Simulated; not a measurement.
# Fe (bcc): relaxation for a chemical potential

Aim: the relaxed structure and energy per atom of Fe (bcc), a reference for formation energies.

Calculated with an electronic-structure code; plane-wave PAW DFT, PBEsol; relaxation of a reference phase for chemical potentials; PAW set soft_1.

**Measured values to reproduce.**

For Fe, bcc (commercial iron metal powder), “Abiotic ammonium formation in the presence of Ni-Fe metals and alloys and its implications for the Hadean nitrogen cycle” (2008, pmc:2430951) gives, by powder XRD, LeBail refinement: lattice constant a (cubic cell parameter a) 2.866 ± 0.001 Å [commercial metal powder; measurement temperature not stated].

### 1. Set-up

It takes space group Im-3m (No. 229, cubic). Conventional cell: a = 2.866 Å, b = 2.866 Å, c = 2.866 Å, α = 90.00°, β = 90.00°, γ = 90.00°. Nearest to Fe lie 8 Fe at 2.48 Å.

### 2. Reference phase

Cell and atoms are relaxed together, until forces and stress fall under their thresholds.

The input, pbesol/input.yaml:

```yaml
crystal:
  lattice:
    - [-1.43325, 1.43325, 1.43325]
    - [1.43325, -1.43325, 1.43325]
    - [1.43325, 1.43325, -1.43325]
  atoms:
    - { symbol: Fe, position: [0.0, 0.0, 0.0], spin: 2.5 }
magnetization:
  spin_polarized: true
basis:
  ecutwfc: 420
  xc_grid: 2
hamiltonian:
  xc: pbesol
  pseudopotentials: { kind: paw, paw: { folder: soft_1 }, xc_functional: pbe }
kpoints:
  mp_grid: { grid: [19, 19, 19] }
scf:
  occupations: { method: fermi_dirac, width: 0.05 }
  max_iter: 150
output:
  forces: true
  stress: true
relax:
  f_tol: 0.01
  max_steps: 60
  cell: {}
checkpoint:
  write: "../pbesol.run"
  compress: false
  write_wavefunctions: false
  write_every: 100000
```

Launch:

```bash
dft run input.yaml --threads 2 --pin off --max-ram 7536MiB --backend cpu --events-out ev --progress --plain --runs-dir out
```

Numbers of over 12 decimals in the logs are rounded to 6 here.

What it wrote:

```text
[... repeated set-up lines and file paths are left out, and long positions are rounded to six places ...]
Engine: dft, aarch64-unknown-linux-gnu
Pseudopotentials: kind: paw
Pseudopotential: Fe, paw, valence charge 16, recommended cutoff 420 eV (normal), soft_1/Fe.paw
Functional definition: PBEsol
  exchange = pbesol_x
  correlation = pbesol_c
Crystal: 1 atoms, lattice volume = 11.777 Å³
Basis set: ecut = 420 eV, 225 PW (Γ), exchange–correlation on 36×36×36 points (8 copies of the dense FFT grid, shifted against one another)
Bands: 14, of which v1, the nominal top of the filled ones, is band 8 counted from 1 (7 counted from 0)
Symmetry: 48 space group operations
Space group: Im-3m (ITA 229), of the structure as read, at distance tolerance 2.3e-5 Å
Magnetic group: BNS 229.140 (UNI 1642), of the structure as read, at distance tolerance 2.3e-5 Å
k-points: 220 of 6859
Non-local potential: Fe, projectors of the file, l = 0: 3, l = 1: 2, l = 2: 3, l = 3: 1
PAW form: soft (Blöchl's): semilocal exchange-correlation on the pseudo side does not see the compensation charge
PAW frozen core: Fe, regenerated for the run's functional, and the local potential with it (the file was generated under x = pbe(κ = 0.804, μ = 0.219515), c = pbe(β = 0.066725))
PAW one-centre angular grid: Fe, 590 points (default); XC on 64 Gauss nodes
Initial density: superposition of atomic densities (chi_scale 0.1, normalization cell)
Starting moments: Σ|m| = 2.5 μB on 1 of 1 site
Initial wavefunctions: pseudopotential atomic-orbital guess
Functional: x = pbesol(κ = 0.804, μ = 0.123457), c = pbesol(β = 0.046)
SCF iter   1: F=—  HF=-4448.963438 eV  |F-HF|=—  |Δ(HF+E_count)|=         —  Δρ=8.18e-2 (↑6.87e-2 ↓8.18e-2)  dr2=1.74e0  dr2_m=5.65e-2  M=2.219 μB ∫|m|=2.260 μB  β_m=0.30  ethr=3.10e-3  ⟨swp⟩=5.0  Hψ=29553  notcnv=0
Mixer restart at iter 1: flushing history
preconditioner: auto → none  [metal: Δε(μ)=0.003 eV  Ē_g=14.132 eV  σ=0.050 eV  W_gap=0.02  n_scr=0 (ndim 8)  ℏωp=30.6 eV  f_vac=0.000  D(μ)=0.82/eV (n_scr^D=12)]
SCF iter   2: F=—  HF=-4448.194082 eV  |F-HF|=—  |Δ(HF+E_count)|=   7.69e-1  Δρ=3.66e-2 (↑3.66e-2 ↓1.91e-2)  dr2=4.42e-2  dr2_m=6.98e-2  M=2.299 μB ∫|m|=2.363 μB  β_m=0.28  ethr=3.10e-3  ⟨swp⟩=3.3  Hψ=15562  notcnv=0  defer=466
SCF iter   3: F=—  HF=-4448.408507 eV  |F-HF|=—  |Δ(HF+E_count)|=         —  Δρ=1.69e-2 (↑1.69e-2 ↓1.67e-2)  dr2=3.59e-3  dr2_m=2.75e-2  M=2.249 μB ∫|m|=2.319 μB  β_m=0.28  ethr=2.76e-4  ⟨swp⟩=2.9  Hψ=12436  notcnv=0  defer=458
Mixer restart at iter 3: flushing history
SCF iter   4: F=—  HF=-4448.555205 eV  |F-HF|=—  |Δ(HF+E_count)|=   1.47e-1  Δρ=1.34e-2 (↑1.34e-2 ↓1.20e-2)  dr2=4.00e-3  dr2_m=1.52e-2  M=2.243 μB ∫|m|=2.320 μB  β_m=0.62  ethr=2.24e-5  ⟨swp⟩=2.2  Hψ=11684  notcnv=0  defer=458
SCF iter   5: F=—  HF=-4448.794543 eV  |F-HF|=—  |Δ(HF+E_count)|=   2.39e-1  Δρ=2.42e-3 (↑2.42e-3 ↓2.30e-3)  dr2=7.51e-4  dr2_m=2.76e-4  M=2.227 μB ∫|m|=2.325 μB  β_m=0.78  ethr=2.24e-5  ⟨swp⟩=2.6  Hψ=12787  notcnv=0  defer=458
SCF iter   6: F=—  HF=-4448.806062 eV  |F-HF|=—  |Δ(HF+E_count)|=   1.15e-2  Δρ=7.68e-3 (↑7.68e-3 ↓2.48e-3)  dr2=8.51e-3  dr2_m=7.55e-4  M=2.239 μB ∫|m|=2.342 μB  β_m=0.56  ethr=4.69e-6  ⟨swp⟩=2.0  Hψ=13963  notcnv=0  defer=448  recentre
SCF iter   7: F=—  HF=-4448.805795 eV  |F-HF|=—  |Δ(HF+E_count)|=   2.67e-4  Δρ=3.32e-4 (↑3.32e-4 ↓2.74e-4)  dr2=1.38e-5  dr2_m=4.39e-6  M=2.227 μB ∫|m|=2.331 μB  β_m=0.58  ethr=4.69e-6  ⟨swp⟩=2.0  Hψ=11878  notcnv=0  defer=441
SCF iter   8: F=—  HF=-4448.805777 eV  |F-HF|=—  |Δ(HF+E_count)|=   1.75e-5  Δρ=3.70e-4 (↑3.70e-4 ↓7.45e-5)  dr2=1.58e-5  dr2_m=3.16e-6  M=2.228 μB ∫|m|=2.332 μB  β_m=0.79  ethr=8.63e-8  ⟨swp⟩=2.2  Hψ=9524  notcnv=0  defer=441
SCF iter   9: F=—  HF=-4448.805791 eV  |F-HF|=—  |Δ(HF+E_count)|=   1.35e-5  Δρ=1.07e-4 (↑1.07e-4 ↓2.84e-5)  dr2=9.64e-7  dr2_m=3.90e-7  M=2.228 μB ∫|m|=2.332 μB  β_m=0.89  ethr=8.63e-8  ⟨swp⟩=2.3  Hψ=7687  notcnv=0  defer=441
SCF iter  10: F=—  HF=-4448.805793 eV  |F-HF|=—  |Δ(HF+E_count)|=   1.83e-6  Δρ=2.13e-5 (↑7.76e-6 ↓2.13e-5)  dr2=2.85e-8  dr2_m=1.52e-8  M=2.228 μB ∫|m|=2.332 μB  β_m=0.94  ethr=6.02e-9  ⟨swp⟩=2.5  Hψ=8786  notcnv=0  defer=441
SCF iter  11: F=-4448.805793 eV  HF=-4448.805793 eV  |F-HF|=1.17e-8  |Δ(HF+E_count)|=   6.65e-8  Δρ=8.47e-6 (↑7.59e-6 ↓8.47e-6)  dr2=1.82e-8  dr2_m=7.65e-10  M=2.228 μB ∫|m|=2.332 μB  ethr=1.78e-10  ⟨swp⟩=1.7  Hψ=18084  notcnv=0
SCF 1 converged in 11 iterations: F = -4448.805793 eV  dr2 = 1.82e-8
  greatest PAW one-centre occupation: 1.001 electrons in one spin orbital (limit 2), on the Fe atom at site 0 (counted from 0), in its partial waves of l = 1
relax step   1: F+E_penalty+E_count = -4448.80579280 eV  Δ(F+E_penalty+E_count) = +0.000e0 eV  max|allowed force component| = 0.000e0 eV/Å  Δτ_max = 0.0000 Å  P = -15.460 GPa  Ω = 11.777 Å³  (11 SCF iters, dr2 threshold 1.00e-7 eV, accepted)
[... the SCF cycles and remarks between the steps are left out from here to the last step ...]
relax step   2: F+E_penalty+E_count = -4448.84823039 eV  Δ(F+E_penalty+E_count) = -4.244e-2 eV  max|allowed force component| = 0.000e0 eV/Å  Δτ_max = 0.0000 Å  P = -6.039 GPa  Ω = 11.168 Å³  energy of the carried Pulay correction = +6.815e-4 eV  (8 SCF iters, dr2 threshold 1.00e-7 eV, accepted)
relax step   3: F+E_penalty+E_count = -4448.85507970 eV  Δ(F+E_penalty+E_count) = -6.849e-3 eV  max|allowed force component| = 0.000e0 eV/Å  Δτ_max = 0.0000 Å  P = +0.391 GPa  Ω = 10.810 Å³  energy of the carried Pulay correction = +1.100e-3 eV  (8 SCF iters, dr2 threshold 1.00e-7 eV, accepted)
relax step   4: F+E_penalty+E_count = -4448.85507953 eV  Δ(F+E_penalty+E_count) = +1.738e-7 eV  max|allowed force component| = 0.000e0 eV/Å  Δτ_max = 0.0000 Å  P = -0.012 GPa  Ω = 10.831 Å³  energy of the carried Pulay correction = +1.075e-3 eV  (7 SCF iters, dr2 threshold 1.00e-7 eV, accepted)
Initial wavefunctions: pseudopotential atomic-orbital guess (no wavefunctions were taken with the density)
iter 1 solved again at ethr=1.10e-7 eV; its pass at ethr=3.10e-3 eV (dr2=1.76e-5 eV) is discarded
SCF iter   1: F=—  HF=-4448.853860 eV  |F-HF|=—  |Δ(HF+E_count)|=         —  Δρ=3.98e-4 (↑3.98e-4 ↓2.57e-4)  dr2=2.73e-5  dr2_m=8.95e-7  M=2.104 μB ∫|m|=2.189 μB  β_m=0.65  ethr=1.10e-7  ⟨swp⟩=2.5  Hψ=45796  notcnv=0
SCF iter   2: F=—  HF=-4448.853856 eV  |F-HF|=—  |Δ(HF+E_count)|=   3.56e-6  Δρ=3.72e-4 (↑3.72e-4 ↓9.57e-5)  dr2=1.27e-5  dr2_m=2.67e-6  M=2.106 μB ∫|m|=2.190 μB  β_m=0.40  ethr=1.10e-7  ⟨swp⟩=2.2  Hψ=8392  notcnv=0
SCF iter   3: F=—  HF=-4448.853855 eV  |F-HF|=—  |Δ(HF+E_count)|=   1.12e-6  Δρ=8.06e-5 (↑8.06e-5 ↓5.86e-5)  dr2=8.13e-7  dr2_m=4.55e-8  M=2.105 μB ∫|m|=2.189 μB  β_m=0.44  ethr=7.94e-8  ⟨swp⟩=2.4  Hψ=8816  notcnv=0
SCF iter   4: F=—  HF=-4448.853858 eV  |F-HF|=—  |Δ(HF+E_count)|=   3.26e-6  Δρ=2.33e-5 (↑1.72e-5 ↓2.33e-5)  dr2=9.10e-8  dr2_m=4.03e-9  M=2.105 μB ∫|m|=2.189 μB  β_m=0.72  ethr=5.08e-9  ⟨swp⟩=1.4  Hψ=7429  notcnv=0
SCF iter   5: F=—  HF=-4448.853862 eV  |F-HF|=—  |Δ(HF+E_count)|=   3.63e-6  Δρ=9.24e-6 (↑5.57e-6 ↓9.24e-6)  dr2=1.59e-8  dr2_m=6.07e-10  M=2.105 μB ∫|m|=2.189 μB  β_m=0.86  ethr=5.69e-10  ⟨swp⟩=2.0  Hψ=9807  notcnv=0
SCF iter   6: F=—  HF=-4448.853862 eV  |F-HF|=—  |Δ(HF+E_count)|=   3.02e-7  Δρ=1.52e-6 (↑5.65e-7 ↓1.52e-6)  dr2=2.79e-10  dr2_m=5.61e-11  M=2.105 μB ∫|m|=2.189 μB  β_m=0.90  ethr=9.97e-11  ⟨swp⟩=2.0  Hψ=9778  notcnv=0
SCF iter   7: F=—  HF=-4448.853862 eV  |F-HF|=—  |Δ(HF+E_count)|=   7.64e-9  Δρ=1.68e-7 (↑1.64e-7 ↓1.68e-7)  dr2=6.80e-12  dr2_m=7.81e-13  M=2.105 μB ∫|m|=2.189 μB  β_m=0.95  ethr=1.74e-12  ⟨swp⟩=2.0  Hψ=9829  notcnv=0
SCF iter   8: F=-4448.853862 eV  HF=-4448.853862 eV  |F-HF|=0.00e0  |Δ(HF+E_count)|=  3.09e-11  Δρ=9.71e-9 (↑8.42e-9 ↓9.71e-9)  dr2=2.51e-16  dr2_m=8.01e-15  M=2.105 μB ∫|m|=2.189 μB  ethr=1.00e-12  ⟨swp⟩=4.1  Hψ=23599  notcnv=0
SCF 5 converged in 8 iterations: F = -4448.853862 eV  dr2 = 2.51e-16
relax step   5: F+E_penalty+E_count = -4448.85386214 eV  Δ(F+E_penalty+E_count) = +1.217e-3 eV  max|allowed force component| = 0.000e0 eV/Å  Δτ_max = 0.0000 Å  P = +0.033 GPa  Ω = 10.831 Å³  stress off target by 3.26e-2 GPa  SCF on the basis re-selected at this cell (its energy is not comparable with the rows above)  (8 SCF iters)
basis re-selected at this cell: Δ(F+E_penalty+E_count) = +1.217e-3 eV, ΔP = +0.045 GPa vs the last step (what re-selecting the basis moved, of the pressure what is left beyond the Pulay correction that the steps carried, after the strain that the cell walked [...]
SCF converged after 8 iterations
Magnetization: 2.1048 μB (9.0524 up, 6.9476 down)
Absolute magnetization: 2.1891 μB (∫|ρ↑−ρ↓|, with the PAW one-centre terms)
Spin contamination: 0.0285 ħ² per cell (⟨S²⟩ above its minimum at these occupations)
Per-site moments (μB) at R_I (Å): [(2.131152, 0.995827)]
Free energy (F): -4448.853862 eV
Harris-Foulkes:  -4448.853862 eV  (|F-HF|=0.00e0)
Internal energy: -4448.844757 eV  (E = F + TS)
E sigma→0 (E₀):  -4448.849309 eV
Entropy (-TS):   -0.009105 eV (-9.105 meV/atom)
Fermi energy:    19.409697 eV
--- Per-component energies (eV) ---
  E_band       = -198.534202
  E_kinetic    = 332.053472
  E_local      = -2053.897691  (includes V_loc(G=0)·N_el)
  E_nonlocal   = 290.384934
  E_hartree    = 849.512577
  E_xc         = -110.576708
  E_vxc        = -142.653816  (∫ρ·V_xc dr)
  E_paw        = -1350.241109  (= ΣΔE_a)
  E_vpaw       = -323.445276  (= ΣTr[D̂ρ^β])
  E_aug_tail   = -0.000977  (compensation charges beyond the density's cutoff)
  E_ewald      = -2406.258457
  E_core_change = 0.179202  (= ΣΔE_core)
  E_smearing   = -0.009105  (= −TS)
  E_closure    = -0.000000  (closes the sum)
  Σ components = -4448.853862   (vs F -4448.853862, Δ=0.00e0)
--- Forces (eV/Å), atoms counted from 1 ---
  atom   1  Fe    -0.00000000     0.00000000    -0.00000000
  max |Σ_I F_I| component: 6.57e-32 eV/Å
--- Stress (GPa, compression-positive) ---
        0.032553       0.000000       0.000000
       -0.000000       0.032553      -0.000000
        0.000000       0.000000       0.032553
  P = ⅓ Tr σ = 0.0326 GPa (0.326 kbar)
--- Relaxed structure (4 steps of the walk, 4 accepted, 1 SCFs on fresh bases) ---
  F+E_penalty+E_count = -4448.85386214 eV   max|allowed force component| = 0.000e0 eV/Å   (the final SCF, on the basis selected at the relaxed cell)
  cell:  # Å, volume = 10.8307 Å³
    - [-1.393797, 1.393797, 1.393797]
    - [1.393797, -1.393797, 1.393797]
    - [1.393797, 1.393797, -1.393797]
  atoms:
    - { symbol: Fe, position: [0.0, 0.0, 0.0] }
```

Wall time 19 s (2 threads of Arm Neoverse V2, shared host); peak memory 0.32 GiB.

Step by step:

```tsv
step	energy less that of the first step (eV)	largest force component (eV/Å)	pressure (GPa)	volume (Å³)
1	0.0000	0.0000	-15.46	11.78
2	-0.0424	0.0000	-6.04	11.17
3	-0.0493	0.0000	0.39	10.81
4	-0.0493	0.0000	-0.01	10.83
5*	-0.0481	0.0000	0.03	10.83
```

Relaxation steps marked * repeat the geometry before them on a plane-wave basis chosen anew for their cell, so energy and pressure can jump there.

```tsv
conventional cell, symmetrised	before	after	change
a (Å)	2.866	2.788	-2.8 %
b (Å)	2.866	2.788	-2.8 %
c (Å)	2.866	2.788	-2.8 %
volume (Å³/atom)	11.78	10.83	-8.0 %
```

Final coordinates:

```xyz
1
Lattice="-1.3938 1.3938 1.3938 1.3938 -1.3938 1.3938 1.3938 1.3938 -1.3938" Properties=species:S:1:pos:R:3 pbc="T T T"
Fe    0.0000    0.0000    0.0000
```

This step gave:

```
total moment                          : 2.105 μB
integral of the absolute spin density : 2.189 μB
site moments                          : 2.131 μB
spin contamination                    : 0.02846
energy per atom on the program's zero : -4448.8493 eV
```

Site moment by atom:

```tsv
atom	site moment (μB)
Fe1	2.13
```

The relaxation ends with a pressure of 0.03 GPa.

### 3. Outcome

- volume per atom, start and end: 11.78 and 10.83 Å³
- cell vectors at the end, lengths: 2.414, 2.414, 2.414 Å
- total moment per atom: 2.10 μB

What this shows: The cell shrank by 8.0 % in volume. The energy per atom is on the program's own zero and has a meaning only in differences between runs alike. One magnetic start was tried, so a lower magnetic order may exist.

Calculation against experiment:

```
              quantity  measured          PBEsol
lattice constant a (Å)     2.866  2.788 (-2.7 %)
```

Measured values from pmc:2430951 (2008).

How well it matches: The lattice constant a is off by -2.7 %: a clear miss. The grades are ours: good and fair within 0.7 and 1.5 % for the lattice constant a. For lattice constants the calculation has a static lattice, without zero-point motion or thermal expansion.

[Logs are printed without paths, hosts, clocks, repeated set-up lines and the standing remarks that a program may print on its own settings, such as how far it seeks lower states.]

[Elemental Th, Pa, Ac and Ra were run at their measured lattice, without relaxation.]

[Hosts, paths, dates, database ids (printed as entryN), source tags and the programs' standing remarks are cut or masked in the printed files.]
